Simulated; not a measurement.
# Ta_Hf (+1) in a 96-atom cell of HfO2 (P2_1/c), part 2 of 2

One charge state (+1) of a substitutional impurity in HfO2 (P2_1/c), run in a cell of 96 host atoms with 1 Hf taken out and 1 Ta put in.

Plane-wave PAW DFT, r2SCAN; relaxation and single points of a defect supercell at fixed charge in a uniform background.

So far: The structure; Geometry, r2SCAN.

### Step 3. Levels and charges at this geometry

Level of this step: plane-wave PAW DFT, r2SCAN; single point of a charged defect supercell on the structure relaxed with r2SCAN; PAW set soft_1.

The relaxed structure is kept and the sampling changed to a 2×2×2 shifted mesh. This run also reports how far each state near the gap is spread.

The sampling is now a 2×2×2 shifted mesh.

Contents of qp1.point/input.yaml:

```yaml
crystal:
  checkpoint: "../qp1.relax.run"
  host: checkpoint
total_charge: 1
basis:
  ecutwfc: 500
  xc_grid: 2
hamiltonian:
  xc: r2scan
  pseudopotentials: { kind: paw, paw: { folder: soft_1 } }
kpoints:
  mp_grid: { grid: [2, 2, 2], shift: [0.5, 0.5, 0.5] }
scf:
  occupations: { method: fermi_dirac, width: 0.01 }
  max_iter: 100
output:
  forces: true
  eigenvalues: true
  charged_corrections:
    epsilon: [[5.04, 0.0, 0.14], [0.0, 5.07, 0.0], [0.14, 0.0, 4.75]]
    static_epsilon: [[20.65, 0.0, 1.35], [0.0, 18.84, 0.0], [1.35, 0.0, 15.26]]
    defect_position: [0.638089, 0.520914, 0.604131]
  eigenstates: { localisation: true }
  populations: true
  band_densities: [{ bands: [v1, v1] }, { bands: [c1, c1] }]
  write_density: true
  write_potential: true
  volumetric_format: npy
checkpoint:
  read: "../qp1.relax.run"
  write: "../qp1.point.run"
  compress: false
  write_wavefunctions: false
  write_every: 100000
```

Command:

```console
$ dft run input.yaml --threads 5 --pin off --max-ram 37683MiB --backend cuda --events-out ev --progress --plain --runs-dir out
```

Numbers of over 12 decimals in the logs are rounded to 6 here.

The program printed:

```text
[...]
crystal.checkpoint: the structure is that of <dir>, a `relax` run, at its step 7: its result, under r2scan at a charge of 1 e; 96 atoms read, 0 with a starting moment; crystal.structure_sha256 for this input is
[...]
GPU FFT provider: cuFFT
GPU libraries: cuBLAS 13.8.2, cuFFT 12.4.0, cuSOLVER 12.3.4
Crystal: 96 atoms, lattice volume = 1107.655 Å³
Basis set: ecut = 500 eV, 28081 PW (Γ), exchange–correlation on 150×160×160 points (8 copies of the dense FFT grid, shifted against one another)
Bands: 722, of which v1, the nominal top of the filled ones, is band 601 counted from 1 (600 counted from 0)
Symmetry: 1 space group operations
[...]
k-points: 4 of 8 (time reversal used)
[...]
GPU buffer pool allocated for 480000 grid points (all kernels)
[...]
SCF iter   4: F=-534293.545968 eV  HF=-534293.545968 eV  |F-HF|=5.70e-9  |Δ(HF+E_count)|=   1.02e-8  Δρ=1.78e-6  dr2=2.30e-8  dr2_τ=2.01e-9  ethr=8.32e-12  ⟨swp⟩=11.0  Hψ=30785  notcnv=0
SCF 1 converged in 4 iterations: F = -534293.545968 eV  dr2 = 2.30e-8
[...]
SCF converged after 4 iterations
Free energy (F): -534293.545968 eV
[...]
Internal energy: -534293.545968 eV  (E = F + TS)
E sigma→0 (E₀):  -534293.545968 eV
Fermi energy:    14.574184 eV
[...]
--- Forces (eV/Å), atoms counted from 1 ---
  atom   1  Hf     0.00660517    -0.00295179     0.00116760
  atom   2  Hf     0.00652055     0.00170681     0.00391223
  [... 19 atoms left out ...]
  atom  22  O      0.00235416    -0.00243769    -0.00146062
  [... 30 atoms left out ...]
  atom  53  O      0.00537818     0.00097776    -0.00605257
  [... 9 atoms left out ...]
  atom  63  Hf    -0.00905045     0.00080336     0.00215169
  [... 4 atoms left out ...]
  atom  68  O      0.00216201     0.00034474     0.00754151
  [... 15 atoms left out ...]
  atom  84  O     -0.00711901     0.00083918     0.00258620
  [... 3 atoms left out ...]
  atom  88  Ta    -0.00086845    -0.00428391    -0.00580901
  [... 1 atom left out ...]
  atom  90  O     -0.00186922    -0.00492937    -0.00311901
  atom  91  O      0.00141874    -0.00366547     0.00154347
  [... 1 atom left out ...]
  atom  93  O      0.01195488    -0.00517161    -0.00667621
  [... 3 atoms left out ...]
  max |Σ_I F_I| component: 2.78e-3 eV/Å
[...]
F Makov-Payne    = n/a  (the rows are of the electrons' constant alone; dft place-levels tells what screens the charge)
[...]
--- Band table (eV) ---
[...]
[... further k-points left out ...]
--- Löwdin populations: 96 sites ---
  site symbol       q [e]
     0     Hf     24.4787
     1     Hf     24.4812
  [... 19 atoms left out ...]
    21      O      6.6706
  [... 30 atoms left out ...]
    52      O      6.7353
  [... 9 atoms left out ...]
    62     Hf     24.4874
  [... 4 atoms left out ...]
    67      O      6.7202
  [... 15 atoms left out ...]
    83      O      6.6787
  [... 3 atoms left out ...]
    87     Ta     11.1778
  [... 1 atom left out ...]
    89      O      6.7243
    90      O      6.7183
  [... 1 atom left out ...]
    92      O      6.6604
  [... 3 atoms left out ...]
  spilling = 0.002722 (of n_electrons = 1202.000000)
--- Band densities, each state counted as filled ---
  window                                       electrons  max residual (eV)  cut levels
  bands: [v1, v1]                               2.000000             2.0e-9           0
  bands: [c1, c1]                               2.000000             8.4e-5           0
```

The job ended after 16 s (1 × NVIDIA H100 80GB HBM3 with 5 threads of AMD EPYC 7R13 (Zen 3), shared host; peak memory 4 GiB; 60 s of CPU time).

In the SCF lines HF is the Harris–Foulkes energy and dr2 the Hartree energy of the density residual, in eV; the loop may stop once dr2 is under the threshold and the program's other checks hold. Hψ counts applications of the Hamiltonian.

Under r2SCAN at a 2×2×2 shifted mesh the largest force component on this structure is 0.01 eV/Å.

From eigenstates.tsv, first k-point; energies on the run's zero. The participation number counts the atoms that a state is spread over, of 96; bands count from 0.

```
spin  band  energy (eV)  occupation  participation  largest share on  share
both   595       12.078        2.00           43.3               O10   0.04
both   596       12.086        2.00           43.6               O59   0.05
both   597       12.168        2.00           62.1               O60   0.03
both   598       12.209        2.00           38.2                O9   0.05
both   599       12.392        2.00           22.8               O10   0.07
both   600       12.447        2.00           23.9               O12   0.06
both   601       16.701        0.00            3.5              Ta88   0.52
both   602       16.875        0.00            4.1              Ta88   0.48
both   603       17.364        0.00           61.6              Hf76   0.03
both   604       17.440        0.00           57.3              Hf16   0.04
both   605       17.557        0.00           60.2              Hf38   0.04
```

Under r2SCAN at the first k-point of a 2×2×2 shifted mesh, the highest filled state is spread over 24 of 96 atoms, and the lowest empty one, 4.25 eV above it, is spread over 3 of 96 atoms.

Löwdin populations of the atoms near the centre, and their excess over far atoms of the same element, which can also hold differences between inequivalent host sites (the log counts sites from 0):

```
atom  distance from the centre (Å)  electrons  excess
Ta88                          0.03     11.178       -
 O22                          1.96      6.671  -0.026
 O93                          1.97      6.660  -0.036
 O68                          2.03      6.720   0.023
 O84                          2.07      6.679  -0.018
 O91                          2.08      6.718   0.021
 O53                          2.18      6.735   0.038
 O90                          2.20      6.724   0.027
```

Smooth density of the highest filled band in the ab plane at fractional z = 0.604, through the centre, with atoms of Hf and O and Ta within 0.45 Å of it.

Ten steps, logarithmic in the rise over the least value, from '0' (0.00 Å⁻³) to '9' (0.11 Å⁻³), each cell a mean:
```
51000000000123200000000013688
51000000000135400000000013699
53100000000012210000000002356
42100000000000100000000000024
10000000000000000000000000011
22210000000000000000000010001
55431000000000000000000000013
56531000000000011000000000002
23320000000000000000000000001
00000000000000000000000000000
00011000000000000000000000010
21011000000001000000000001344
51000000000023300000000013688
41100000000035400000000013699
53100000000001210000000002356
42100000000000100000000000024
10000000000000000000000000011
23210000000000000000000010001
55431000000000011000000000013
56531000000000011100000000002
23321000000000000000000000001
00000000000000000000000000000
00011000000000000000000000010
21012000000000000000000002344
```
Columns run along a (10.2 Å), rows up along b (10.4 Å). Atoms in or near the plane, at fractional coordinates: Hf at (0.36, 0.27), Hf at (0.14, 0.02), O at (0.47, 0.42), Hf at (0.36, 0.77), Hf at (0.14, 0.52), O at (0.47, 0.91), Hf at (0.86, 0.27), Hf at (0.64, 0.02), O at (0.96, 0.42), Hf at (0.86, 0.77), Ta at (0.64, 0.52), O at (0.96, 0.92).

Smooth density of the lowest empty band in the ab plane at fractional z = 0.604, through the centre, with atoms of Hf and O and Ta within 0.45 Å of it.

Ten steps, logarithmic in the rise over the least value, from '_' (0.00 × 1e-1 Å⁻³) to '@' (7.63 × 1e-1 Å⁻³), each cell a mean:
```
__________________________________________________________
__________________________________________________________
__________________________________________________________
__________________________________________________________
__________________________________________________________
__________________________________________________________
________________________....______________________________
______________________........____..::::..________________
__________________________________..==++--..______________
____________________________..==**++**##==......__________
____________________________--##@@@@****##**++--..________
____________________________::**@@%%**##@@@@**==::________
____________________....::--....::++##++####**==::______..
____________________....::--::__::++**--::==--::..____....
__________________..______--==....----::____......________
__________________..____::----..__________________________
______________________..--::::____________________________
________________________::....____________________......__
____________________..____________________________________
__________________________________________________________
__________________________________________________________
__________________________________________________________
__________________________________________________________
__________________________________________________________
```
Columns run along a (10.2 Å), rows up along b (10.4 Å). Atoms in or near the plane, at fractional coordinates: Hf at (0.36, 0.27), Hf at (0.14, 0.02), O at (0.47, 0.42), Hf at (0.36, 0.77), Hf at (0.14, 0.52), O at (0.47, 0.91), Hf at (0.86, 0.27), Hf at (0.64, 0.02), O at (0.96, 0.42), Hf at (0.86, 0.77), Ta at (0.64, 0.52), O at (0.96, 0.92).

Electrostatic potential energy in the ab plane at fractional z = 0.604, through the centre, with atoms of Hf and O and Ta within 0.45 Å of it. With pseudopotentials it is smooth inside the atoms' cores, unlike the true potential.

Ten even steps from '_' (-21 eV) to '@' (19 eV), each cell a mean:
```
++**::____..==##%%@@@@@@%%++++##==..____::**%%@@@@@@@@++--
..####++==++##%%%%@@@@%%--____==##**==++**%%%%@@@@@@**____
--%%@@%%%%%%%%%%%%######==__..**@@%%%%%%%%%%%%%%####**::__
%%@@@@@@@@@@@@%%**==--==****##@@@@@@@@@@@@%%##++----++**##
@@@@@@@@@@@@%%##--______--##@@@@@@@@@@@@@@%%++..____..++%%
@@@@@@@@@@@@%%**::______::**%%@@@@@@@@@@@@##++..______==##
@@@@@@@@@@@@%%##==..__..==##%%@@@@@@@@@@@@%%**--....--**%%
##%%@@@@@@%%%%%%##**++**##%%%%##%%@@@@%%%%%%%%##****##%%@@
%%%%%%##**##%%%%%%%%%%%%@@@@%%######****##%%%%%%%%%%@@@@@@
@@##==::..--**%%@@@@@@@@@@@@@@%%++::....==##%%@@@@@@@@@@@@
%%++....::__--##%%@@@@@@@@@@@@##::________==%%@@@@@@@@@@@@
%%==__::==__::**%%@@@@@@@@@@%%**..________==##@@@@@@@@@@@@
****::____..==##%%@@@@@@%%==--++==______::**%%@@@@@@@@**==
..##**++==++##%%%%@@@@@@==____::##++==++**%%%%@@@@@@**____
--%%@@%%%%%%%%%%%%######++....++%%%%%%%%%%@@%%%%####**::__
%%@@@@@@@@@@@@%%**==--==**####@@@@@@@@@@@@%%##++----++**##
@@@@@@@@@@@@%%##--______--##@@@@@@@@@@@@@@%%++..____..++%%
@@@@@@@@@@@@%%**::______::**%%@@@@@@@@@@@@##==________==%%
@@@@@@@@@@@@%%##++::__..==##@@@@@@@@@@@@@@%%**--....--**%%
##%%@@@@@@%%%%%%##**++**##%%%%##%%@@@@@@@@%%%%##****##%%@@
%%%%%%##**##%%%%%%%%%%%%@@@@@@%%%%########%%%%%%%%%%@@@@@@
@@##==::..--**%%@@@@@@@@@@@@@@%%**--..::==##%%@@@@@@@@@@@@
%%++....::__::**%%@@@@@@@@@@@@##--__::....++%%@@@@@@@@@@@@
%%==__::==__::**%%@@@@@@@@@@@@**::__--::__==##@@@@@@@@@@@@
```
Columns run along a (10.2 Å; values clipped at the 3rd and 97th percentile), rows up along b (10.4 Å). Atoms in or near the plane, at fractional coordinates: Hf at (0.36, 0.27), Hf at (0.14, 0.02), O at (0.47, 0.42), Hf at (0.36, 0.77), Hf at (0.14, 0.52), O at (0.47, 0.91), Hf at (0.86, 0.27), Hf at (0.64, 0.02), O at (0.96, 0.42), Hf at (0.86, 0.77), Ta at (0.64, 0.52), O at (0.96, 0.92).

### Step 4. Summary of results

```json
{
  "charge": "+1",
  "total moment": "none, the run has no spin polarisation",
  "energy gained in the first finished relaxation of this state as set up": "2.50 eV, from the randomly displaced start",
  "largest displacement from the ideal sites": "0.10 Å",
  "neighbours of Ta88": "O 1.94, O 1.97, O 2.05, O 2.06, O 2.07, O 2.19, O 2.21 Å",
  "correction by place-levels, image charge and alignment (r2SCAN)": "0.03 eV",
  "move of Ta88 off its site": "0.03 Å",
  "highest filled state at the first k-point": "spread over 24 of 96 atoms",
  "lowest empty state at the first k-point": "4.25 eV above it, spread over 3 of 96 atoms"
}
```

At charge +1 the cell relaxes by 2.50 eV from its start (a figure that depends in part on that start) in its first finished relaxation; after the last one (r2SCAN) atoms stand up to 0.10 Å from the ideal sites; at the first k-point the highest filled state is spread over 24 of 96 atoms and the lowest empty one lies 4.25 eV above it. place-levels (r2SCAN) holds charge +1 at 0 μB, and puts (+1/0) at 3.88 eV above the valence top, with a gap of 4.60 eV. The energy fell by 2.503 eV from the randomly displaced start; against the sites as typed, O68 ends farthest off, by 0.10 Å, once the mean shift is taken out. Against a neutral run at the same places, place-levels reads the difference in charge as narrow (1.68 Å where it is widest against the cell, wide from 1.75 Å); the carrier so read can be that of either run. Limits: r2SCAN makes the gap too small and tends to spread out bound carriers; spin–orbit coupling, which can matter with heavy atoms, is left out.

[Logs are printed without paths, hosts, clocks, repeated set-up lines and the standing remarks that a program may print on its own settings, such as how far it seeks lower states.]

[Hosts, paths, dates, database ids (printed as entryN), source tags and the programs' standing remarks are cut or masked in the printed files.]

[A defect's name tells the site on which it was built; relaxed atoms can leave that site.]

[For some hosts the program warned that the k-mesh of the response run may be too coarse for force constants and the static dielectric constant; such warnings are not shown here.]
